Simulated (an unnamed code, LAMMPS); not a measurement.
# Aqueous NH4+ and F-, 4.6 mol of salt per kg of water at 300 K (84 atoms) in motion

Wanted: a short trajectory of aqueous NH4+ and F-, 4.6 mol of salt per kg of water at 300 K (84 atoms) with its pair distributions.

Program: the unnamed code. Level of theory: Kohn-Sham DFT, PBE+D4, PAW (set soft_2), plane waves. Results are calculated unless marked as measured.

## (1) The starting structure

The cell holds 84 atoms: 2 N, 56 H, 24 O and 2 F. Cell: a = 9.206 Å, b = 9.206 Å, c = 9.206 Å, α = 90.0°, β = 90.0°, γ = 90.0°. 24 H2O, 2 NH4+, 2 F- placed at random, at 1.08 g/cm³; overlaps pushed apart, then 10 ps at 420 K with Joung-Cheatham ions (J. Phys. Chem. B 112, 9020 (2008)); MMFF94 bonds, angles, torsions, charges and radii (Halgren, J. Comput. Chem. 17, 490 (1996)) in harmonic and 12-6 forms; SPC/E water (Berendsen, Grigera and Straatsma, J. Phys. Chem. 91, 6269 (1987)). Snapshot after 20 ps at 300 K and fixed volume.

Limits known from the start: The network of contacts between molecules at the start is that of the classical potential that made the cell. The concentration wasn't checked against solubility and may exceed it. The density was typed from a rule of thumb and may lie off the real one at this temperature. Only the Γ point is sampled, in a cell whose shortest periodic width is 9 Å.

## (2) The classical run that made the cell

A classical potential makes the cell.

This step: classical MD, Joung-Cheatham ions (J. Phys. Chem. B 112, 9020 (2008)); MMFF94 bonds, angles, torsions, charges and radii (Halgren, J. Comput. Chem. 17, 490 (1996)) in harmonic and 12-6 forms; SPC/E water (Berendsen, Grigera and Straatsma, J. Phys. Chem. 91, 6269 (1987)) (LAMMPS 22 Jul 2025 - Update 4).

in.lmp

```
# aqueous NH4+ and F-, 4.6 mol of salt per kg of water
units real
atom_style full
boundary p p p
bond_style harmonic
angle_style harmonic
dihedral_style opls
improper_style harmonic
special_bonds lj 0 0 0.5 coul 0 0 0.75
read_data data.lmp
neigh_modify delay 0 every 1 check yes one 4000
comm_modify cutoff 12.0
timestep 0.5
thermo_style custom step time temp pe press density
thermo_modify norm yes
# push overlapping molecules apart
pair_style soft 2.6
pair_coeff * * 0.0
variable a equal ramp(1,60)
fix ad all adapt 1 pair soft a * * v_a
velocity all create 420 399254 mom yes dist gaussian
fix lim all nve/limit 0.03
fix lan all langevin 420 420 50 399255 zero yes
thermo 1000
run 3000 post no
unfix ad
pair_style lj/cut/coul/long 8.3
pair_modify mix arithmetic tail yes
pair_coeff 1 1 0.0721 3.3270   # N
pair_coeff 2 2 0.0100 1.2000   # H
pair_coeff 3 3 0.1553 3.1660   # O
pair_coeff 4 4 0.0000 1.0000   # H
pair_coeff 5 5 0.0074 4.0215   # F
kspace_style pppm 1.0e-4
# [... 18 lines left out ...]
compute msd all msd com yes
thermo 5000
fix md all nvt temp 300 300 100
run 20000 post no
print "== T300: mean square displacement over the hold $(c_msd[4]:%.2f) A^2"
unfix md
uncompute msd
write_dump all custom T300.dump id type xs ys zs modify sort id
```

Run with:

```bash
> lmp -in in.lmp -log none -nocite
```

Numbers of over 12 decimals in the logs are rounded to 6 here.

Output:

```text
LAMMPS (22 Jul 2025 - Update 4)
Reading data file ...
  orthogonal box = (0 0 0) to (9.20558 9.20558 9.20558)
  84 atoms
  orthogonal box = (0 0 0) to (9.20558 9.20558 9.20558)
  56 bonds
  36 angles
   Step          Time           Temp          PotEng         Press         Density
         0   0              420            0.26198555     11097.025      1.0780009
      1000   500            367.72844      1.2032391      63617.071      1.0780009
      2000   1000           458.32482      0.99457561     53493.664      1.0780009
      3000   1500           466.412        1.1002411      81201.762      1.0780009
PPPM initialization ...
  G vector (1/distance) = 0.35046035
  grid = 8 8 8
  estimated relative force accuracy = 2.495413e-05
   Step          Time           Temp          PotEng         Press         Density
      3000   1500           466.412       -1.6614612      57884.138      1.0780009
      3100   1550           466.412       -8.3287305     -4606.5931      1.0780009
      3200   1600           466.412       -8.5303223     -2463.753       1.0780009
      3300   1650           466.412       -8.6110461     -2542.7408      1.0780009
Minimization stats:
  Stopping criterion = max iterations
  Energy initial, next-to-last, final =
     -1.66146124966511  -8.61062783177319  -8.61104611883813
  Force two-norm initial, final = 553.83117 11.598332
  Iterations, force evaluations = 300 593
   Step          Time           Temp          PotEng         Press         Density
         0   0              420           -8.6110461     -3215.5967      1.0780009
      1000   500            444.06257     -7.5305718     -20313.511      1.0780009
      2000   1000           404.10043     -7.4184681     -6492.8598      1.0780009
   Step          Time           Temp          PotEng         Press         Density
      2000   1000           568.48027     -7.7927024      21091.261      1.0780009
[... 5 lines left out ...]
   Step          Time           Temp          PotEng         Press         Density
[... 4 lines left out ...]
   Step          Time           Temp          PotEng         Press         Density
[... 2 lines left out ...]
     25000   24000          280.35304     -7.7346493      3804.7265      1.0780009
     30000   29000          296.38399     -8.0167792     -2228.1748      1.0780009
     35000   34000          324.21242     -7.8217764     -2432.2314      1.0780009
     37000   36000          265.99965     -7.9574501      283.4937       1.0780009
== T300: mean square displacement over the hold 18.62 A^2
```

The input also reads data.lmp (atoms, bonds and types; not printed here).

## (3) Dynamics at 300 K

A Nosé–Hoover thermostat steers the temperature while disturbing the dynamics little. The time step is 0.5 fs, short enough for the stretching of bonds to hydrogen.

input.yaml

```yaml
crystal:
  lattice:
    - [9.20558, 0.0, 0.0]
    - [0.0, 9.20558, 0.0]
    - [0.0, 0.0, 9.20558]
  atoms:
    - { symbol: "N", position: [0.11952, 0.8227, 0.90911] }
    - { symbol: H, position: [0.07906, 0.72739, 0.86592] }
    - { symbol: H, position: [0.23165, 0.80399, 0.89108] }
    - { symbol: H, position: [0.07579, 0.89994, 0.84744] }
    - { symbol: H, position: [0.10008, 0.82991, 0.02163] }
    - { symbol: "N", position: [0.7894, 0.58867, 0.47887] }
    - { symbol: H, position: [0.71744, 0.6694, 0.47734] }
    - { symbol: H, position: [0.73782, 0.50443, 0.53593] }
    - { symbol: H, position: [0.81954, 0.5567, 0.37604] }
    - { symbol: H, position: [0.8853, 0.61973, 0.53652] }
    - { symbol: O, position: [0.2273, 0.48997, 0.12552] }
    - { symbol: H, position: [0.30034, 0.41277, 0.14806] }
    - { symbol: H, position: [0.15976, 0.45445, 0.04822] }
    - { symbol: O, position: [0.31331, 0.68237, 0.66945] }
    - { symbol: H, position: [0.39224, 0.71696, 0.60331] }
    - { symbol: H, position: [0.33364, 0.71595, 0.77074] }
    - { symbol: O, position: [0.12073, 0.2699, 0.41615] }
    - { symbol: H, position: [0.02427, 0.31005, 0.44588] }
    - { symbol: H, position: [0.1187, 0.16154, 0.42363] }
    - { symbol: O, position: [0.47708, 0.27743, 0.11728] }
    - { symbol: H, position: [0.49114, 0.17945, 0.07254] }
    - { symbol: H, position: [0.51776, 0.35354, 0.0513] }
    - { symbol: O, position: [0.03326, 0.63253, 0.31525] }
    - { symbol: H, position: [0.03009, 0.73572, 0.28147] }
    - { symbol: H, position: [0.11831, 0.58225, 0.2701] }
    - { symbol: O, position: [0.57063, 0.15059, 0.38395] }
    - { symbol: H, position: [0.49069, 0.11762, 0.4497] }
    - { symbol: H, position: [0.52793, 0.19652, 0.29525] }
    - { symbol: O, position: [0.78336, 0.53252, 0.15874] }
    - { symbol: H, position: [0.85107, 0.4476, 0.16104] }
    - { symbol: H, position: [0.69462, 0.50654, 0.10173] }
    - { symbol: O, position: [0.64718, 0.42437, 0.67482] }
    - { symbol: H, position: [0.68026, 0.32254, 0.69314] }
    - { symbol: H, position: [0.54382, 0.42342, 0.64141] }
    - { symbol: O, position: [0.53299, 0.74334, 0.4752] }
    - { symbol: H, position: [0.47378, 0.73409, 0.38459] }
    - { symbol: H, position: [0.57491, 0.84339, 0.481] }
    - { symbol: O, position: [0.82104, 0.29207, 0.36626] }
    - { symbol: H, position: [0.88733, 0.22002, 0.3192] }
    - { symbol: H, position: [0.72152, 0.24939, 0.375] }
    - { symbol: O, position: [0.33051, 0.95942, 0.38334] }
    - { symbol: H, position: [0.22592, 0.95604, 0.41249] }
    - { symbol: H, position: [0.35015, 0.88184, 0.30988] }
    - { symbol: O, position: [0.37859, 0.72333, 0.1963] }
    - { symbol: H, position: [0.40467, 0.75936, 0.0972] }
    - { symbol: H, position: [0.33609, 0.62366, 0.18857] }
    - { symbol: O, position: [0.55931, 0.51667, 0.95522] }
    - { symbol: H, position: [0.50404, 0.61013, 0.95855] }
    - { symbol: H, position: [0.58066, 0.49088, 0.85188] }
    - { symbol: O, position: [0.76715, 0.14803, 0.72996] }
    - { symbol: H, position: [0.86569, 0.11675, 0.7633] }
    - { symbol: H, position: [0.72062, 0.06745, 0.67389] }
    - { symbol: O, position: [0.75744, 0.93229, 0.4962] }
    - { symbol: H, position: [0.86042, 0.95774, 0.47281] }
    - { symbol: H, position: [0.69052, 0.99548, 0.43851] }
    - { symbol: O, position: [0.73212, 0.82527, 0.07169] }
    - { symbol: H, position: [0.74207, 0.72231, 0.10487] }
    - { symbol: H, position: [0.64735, 0.83356, 0.00428] }
    - { symbol: O, position: [0.28099, 0.21412, 0.82923] }
    - { symbol: H, position: [0.31092, 0.28636, 0.75382] }
    - { symbol: H, position: [0.3687, 0.16147, 0.86576] }
    - { symbol: O, position: [0.02082, 0.75866, 0.61292] }
    - { symbol: H, position: [0.12405, 0.72506, 0.6167] }
    - { symbol: H, position: [0.01523, 0.85243, 0.55835] }
    - { symbol: O, position: [0.51855, 0.05757, 0.92422] }
    - { symbol: H, position: [0.47138, 0.96187, 0.90376] }
    - { symbol: H, position: [0.6099, 0.06608, 0.86606] }
    - { symbol: O, position: [0.99778, 0.88687, 0.19139] }
    - { symbol: H, position: [0.01552, 0.93794, 0.28561] }
    - { symbol: H, position: [0.89143, 0.88757, 0.16928] }
    - { symbol: O, position: [0.04386, 0.06304, 0.73137] }
    - { symbol: H, position: [0.02625, 0.04184, 0.62629] }
    - { symbol: H, position: [0.13045, 0.12789, 0.74121] }
    - { symbol: O, position: [0.3427, 0.36752, 0.59186] }
    - { symbol: H, position: [0.27692, 0.31778, 0.52115] }
    - { symbol: H, position: [0.3361, 0.47506, 0.57798] }
    - { symbol: O, position: [0.99568, 0.25593, 0.06392] }
    - { symbol: H, position: [0.0605, 0.19601, 0.00061] }
    - { symbol: H, position: [0.04744, 0.2799, 0.15636] }
    - { symbol: O, position: [0.99339, 0.55385, 0.90373] }
    - { symbol: H, position: [0.01292, 0.46055, 0.85163] }
    - { symbol: H, position: [0.89269, 0.55219, 0.94445] }
    - { symbol: F, position: [0.03697, 0.99356, 0.45597] }
    - { symbol: F, position: [0.42128, 0.78143, 0.90344] }
kpoints:
  mp_grid: { grid: [1, 1, 1] }
hamiltonian:
  xc: pbe
  dispersion: d4
scf:
  occupations: { method: fixed }
output:
  forces: true
md:
  timestep: 0.5
  n_steps: 400
  ensemble: nvt_nose_hoover
  temperature: 300
  initial_velocities: maxwell_boltzmann
  seed: 3780
```

Run with:

```bash
> dft run input.yaml --threads 4 --pin off --max-ram 8192MiB --backend cpu --events-out ev --progress --plain --runs-dir out
```

Output:

```text
Warning: md: disabling space-group detection — thermal motion breaks the input geometry's symmetry, so no spatial operation reduces the k-mesh or symmetrises the density; time reversal is kept, so that k and −k are solved as one point where they differ and the mesh holds both, and exact exchange and, on two spinor components, a DFT+U term hold to it where the run has them: [...]
Engine: dft, aarch64-unknown-linux-gnu
Pseudopotentials: kind: paw
Pseudopotential: N, paw, valence charge 5, recommended cutoff 420 eV (normal), N.paw
Pseudopotential: H, paw, valence charge 1, recommended cutoff 420 eV (normal), H.paw
Pseudopotential: O, paw, valence charge 6, recommended cutoff 420 eV (normal), O.paw
Pseudopotential: F, paw, valence charge 7, recommended cutoff 420 eV (normal), F.paw
[... 5 lines on functional and potentials left out ...]
Crystal: 84 atoms, lattice volume = 780.106 Å³
Basis set: ecut = 420 eV, 15275 PW (Γ), exchange–correlation on 128×128×128 points (8 copies of the dense FFT grid, shifted against one another)
Bands: 196, of which v1, the nominal top of the filled ones, is band 112 counted from 1 (111 counted from 0)
Symmetry: 1 space group operations
k-points: 1
[... 9 lines on functional and potentials left out ...]
Initial density: superposition of atomic densities (neutral atoms: chi_scale 0, normalization atom), corrected by the library's trained network
Initial wavefunctions: pseudopotential atomic-orbital guess
Functional: x = pbe(κ = 0.804, μ = 0.219515), c = pbe(β = 0.066725)
SCF iter   1: F=—  HF=-16908.403683 eV  |F-HF|=—  |Δ(HF+E_count)|=         —  Δρ=3.22e-3  dr2=9.16e-2  ethr=1.77e-3  ⟨swp⟩=5.0  Hψ=629  notcnv=0  defer=82
preconditioner: auto → Resta (q_TF=auto, 2.216 Å⁻¹)  ε∞=2.2  [insulator: Δε(μ)=3.739 eV  Ē_g=18.136 eV  n_scr=146 (ndim 8)  ℏωp=19.9 eV  f_vac=0.252  ε∞_Penn≈2.2]
SCF iter   2: F=—  HF=-16908.356830 eV  |F-HF|=—  |Δ(HF+E_count)|=   4.69e-2  Δρ=1.59e-3  dr2=1.75e-2  ethr=4.09e-5  ⟨swp⟩=2.0  Hψ=291  notcnv=0  defer=82
SCF iter   3: F=—  HF=-16908.342851 eV  |F-HF|=—  |Δ(HF+E_count)|=   1.40e-2  Δρ=6.55e-4  dr2=4.72e-3  ethr=7.79e-6  ⟨swp⟩=3.0  Hψ=234  notcnv=0  defer=28
automatic band count: iteration 3 solves 142 bands in place of 196: the levels show a gap, and the empty bands left out lie too high to hold charge; the band table lists the bands solved (type scf.n_extra_bands for more)
SCF iter   4: F=—  HF=-16908.341034 eV  |F-HF|=—  |Δ(HF+E_count)|=   1.82e-3  Δρ=2.76e-4  dr2=5.02e-4  ethr=2.11e-6  ⟨swp⟩=3.0  Hψ=234  notcnv=0  defer=28
SCF iter   5: F=—  HF=-16908.341021 eV  |F-HF|=—  |Δ(HF+E_count)|=   1.36e-5  Δρ=1.16e-4  dr2=8.22e-5  ethr=2.24e-7  ⟨swp⟩=3.0  Hψ=239  notcnv=0  defer=28
SCF iter   6: F=—  HF=-16908.342044 eV  |F-HF|=—  |Δ(HF+E_count)|=   1.02e-3  Δρ=4.18e-5  dr2=1.03e-5  ethr=3.67e-8  ⟨swp⟩=3.0  Hψ=255  notcnv=0  defer=27
SCF iter   7: F=—  HF=-16908.342043 eV  |F-HF|=—  |Δ(HF+E_count)|=   9.93e-7  Δρ=1.16e-5  dr2=8.19e-7  ethr=4.59e-9  ⟨swp⟩=3.0  Hψ=231  notcnv=0  defer=27
SCF iter   8: F=—  HF=-16908.342043 eV  |F-HF|=—  |Δ(HF+E_count)|=   2.62e-7  Δρ=4.96e-6  dr2=1.46e-7  ethr=3.65e-10  ⟨swp⟩=2.0  Hψ=231  notcnv=0  defer=28
SCF iter   9: F=-16908.342043 eV  HF=-16908.342043 eV  |F-HF|=9.70e-9  |Δ(HF+E_count)|=   2.21e-8  Δρ=2.04e-6  dr2=2.30e-8  ethr=3.75e-11  ⟨swp⟩=5.0  Hψ=486  notcnv=0
SCF 1 converged in 9 iterations: F = -16908.342043 eV  dr2 = 2.30e-8
[... from here on, the SCF cycles and remarks between the steps are left out, and one step in 2 is shown ...]
md step     0: t =     0.00 fs  T =   300.0 K  F+E_penalty+E_count = -16908.34204297 eV  E_kin = 3.218574 eV  conserved = -16905.12346900 eV  (9 SCF iters)
md step     1: t =     0.50 fs  T =   301.7 K  F+E_penalty+E_count = -16908.36016787 eV  E_kin = 3.236376 eV  conserved = -16905.12379139 eV  (8 SCF iters)
[...]
md step    51: t =    25.50 fs  T =   316.6 K  F+E_penalty+E_count = -16908.53013677 eV  E_kin = 3.396962 eV  conserved = -16905.12299418 eV  (5 SCF iters, 3 dispersion substeps)
md step    53: t =    26.50 fs  T =   295.7 K  F+E_penalty+E_count = -16908.30086434 eV  E_kin = 3.171980 eV  conserved = -16905.11757801 eV  (4 SCF iters, 3 dispersion substeps)
md step    55: t =    27.50 fs  T =   292.7 K  F+E_penalty+E_count = -16908.27021811 eV  E_kin = 3.140041 eV  conserved = -16905.11779558 eV  (4 SCF iters, 3 dispersion substeps)
md step    57: t =    28.50 fs  T =   307.8 K  F+E_penalty+E_count = -16908.43694619 eV  E_kin = 3.302273 eV  conserved = -16905.12119919 eV  (4 SCF iters, 3 dispersion substeps)
[...]
md step   297: t =   148.50 fs  T =   326.2 K  F+E_penalty+E_count = -16909.47339486 eV  E_kin = 3.499364 eV  conserved = -16905.12480773 eV  (4 SCF iters)
md step   299: t =   149.50 fs  T =   328.6 K  F+E_penalty+E_count = -16909.50854844 eV  E_kin = 3.525175 eV  conserved = -16905.12524807 eV  (4 SCF iters)
md step   301: t =   150.50 fs  T =   326.0 K  F+E_penalty+E_count = -16909.48695050 eV  E_kin = 3.497733 eV  conserved = -16905.12233349 eV  (4 SCF iters)
md step   303: t =   151.50 fs  T =   331.6 K  F+E_penalty+E_count = -16909.55652066 eV  E_kin = 3.558039 eV  conserved = -16905.12294136 eV  (4 SCF iters)
md step   305: t =   152.50 fs  T =   343.3 K  F+E_penalty+E_count = -16909.69342329 eV  E_kin = 3.683441 eV  conserved = -16905.12565484 eV  (4 SCF iters)
[...]
md step   393: t =   196.50 fs  T =   336.0 K  F+E_penalty+E_count = -16909.89833316 eV  E_kin = 3.605266 eV  conserved = -16905.12395054 eV  (4 SCF iters, 3 dispersion substeps)
md step   395: t =   197.50 fs  T =   337.1 K  F+E_penalty+E_count = -16909.91714460 eV  E_kin = 3.616770 eV  conserved = -16905.12601029 eV  (4 SCF iters, 3 dispersion substeps)
md step   397: t =   198.50 fs  T =   331.3 K  F+E_penalty+E_count = -16909.85920540 eV  E_kin = 3.554224 eV  conserved = -16905.12542291 eV  (4 SCF iters, 3 dispersion substeps)
md step   399: t =   199.50 fs  T =   322.4 K  F+E_penalty+E_count = -16909.76639890 eV  E_kin = 3.458849 eV  conserved = -16905.12295641 eV  (4 SCF iters, 3 dispersion substeps)
md step   400: t =   200.00 fs  T =   321.0 K  F+E_penalty+E_count = -16909.75433231 eV  E_kin = 3.444314 eV  conserved = -16905.12296181 eV  (8 SCF iters, 3 dispersion substeps)
SCF converged after 8 iterations
Free energy (F): -16909.754332 eV
Harris-Foulkes:  -16909.754332 eV  (|F-HF|=3.81e-9)
Internal energy: -16909.754332 eV  (E = F + TS)
E sigma→0 (E₀):  -16909.754332 eV
Fermi energy:    -2.356767 eV
--- Per-component energies (eV) ---
  E_band       = -2095.916742
  E_kinetic    = 5655.067527
  E_local      = -17344.094890  (includes V_loc(G=0)·N_el)
  E_nonlocal   = 1489.378326
  E_hartree    = 6213.813487
  E_xc         = -2535.277007
  E_vxc        = -3240.791110  (∫ρ·V_xc dr)
  E_paw        = -4495.237592  (= ΣΔE_a)
  E_vpaw       = -1083.102753  (= ΣTr[D̂ρ^β])
  E_aug_tail   = -0.002080  (compensation charges beyond the density's cutoff)
  E_ewald      = -5890.736624
  E_disp       = -2.665480  (pairwise vdW)
  E_smearing   = -0.000000  (= −TS)
  E_closure    = 0.000000  (closes the sum)
  Σ components = -16909.754332   (vs F -16909.754332, Δ=0.00e0)
--- Forces (eV/Å), atoms counted from 1 ---
  atom   1  N      0.38012975    -0.41436061     1.66330070
  atom   2  H      0.59245176     1.42700046    -0.07173830
  atom   3  H     -0.49475825     0.00428743    -0.24100637
  atom   4  H     -0.28199036    -0.55585449    -0.10444855
  atom   5  H     -0.21731385    -0.11508691    -1.32464812
  atom   6  N     -0.08154908    -2.15924909    -0.00077266
  atom   7  H     -1.02284018     0.92748784    -0.20940313
  atom   8  H      0.29023803     0.28787767    -0.63317124
  atom   9  H     -0.45289098    -0.84009763    -0.14180972
  atom  10  H      0.46449666     1.40810442     1.30045177
  atom  11  O     -0.47820183     0.43326594    -0.76702568
  atom  12  H      0.18609842    -0.48673522    -0.32590408
  atom  13  H      0.44883304    -0.11304566     0.40889778
  atom  14  O      0.20179293     0.01901548    -0.75168636
[...]
atom  83  F      0.18235909     0.22397234    -0.06338403
  atom  84  F     -0.17462317    -0.14146727     0.06606641
  max |Σ_I F_I| component: 3.25e-5 eV/Å
--- MD trajectory: 400 steps, t = 0.0 → 200.0 fs ---
  final state: T = 321.0 K   F+E_penalty+E_count = -16909.75433231 eV   E_kin = 3.444314 eV
  conserved energy: peak-to-peak 1.316e-2 eV (1.567e-4 eV/atom) over 200.0 fs
```

The job ended after 22 min (4 threads of Arm Neoverse V2, shared host; peak memory 0.82 GiB; 85 min of CPU time).

Reading the cycles: dr2 is the Hartree energy of the density residual (eV), the measure of convergence; HF is the Harris–Foulkes estimate of the energy, which meets the free energy F at convergence.

The program notes that it switched symmetry off.

Rows from the run:

```
time (fs)  T (K)  potential (meV/atom)  conserved (meV/atom)
      0.0    300                   0.0                  0.00
     13.5    338                  -4.8                  0.04
     26.5    296                   0.5                  0.07
     40.0    348                  -6.5                  0.02
     53.5    353                  -7.6                 -0.02
     66.5    302                  -1.6                  0.06
     80.0    334                  -6.6                  0.04
     93.5    332                  -7.5                  0.02
    106.5    358                 -12.0                  0.02
    120.0    343                 -12.1                  0.01
    133.5    333                 -12.6                 -0.02
    146.5    314                 -11.7                 -0.01
    160.0    324                 -14.4                 -0.01
    173.5    360                 -20.0                 -0.04
    186.5    303                 -13.7                  0.03
    200.0    321                 -16.8                  0.01
```

Mean square displacement from the first frame to the last: N 0.31 Å², H 0.58 Å², O 0.59 Å², F 0.22 Å².

(Part 1 of 2 ends here.)

[Logs are printed without paths, hosts, clocks, repeated set-up lines and the standing remarks that a program may print on its own settings, such as how far it seeks lower states.]

[Hosts, paths, dates, database ids (printed as entryN), source tags and the programs' standing remarks are cut or masked in the printed files.]

[The MMFF94 radii named for the starting cell were scaled by 0.96; in molecules described by MMFF94, hydrogen bound to N, O or S took a small fixed 12-6 site in their place.]
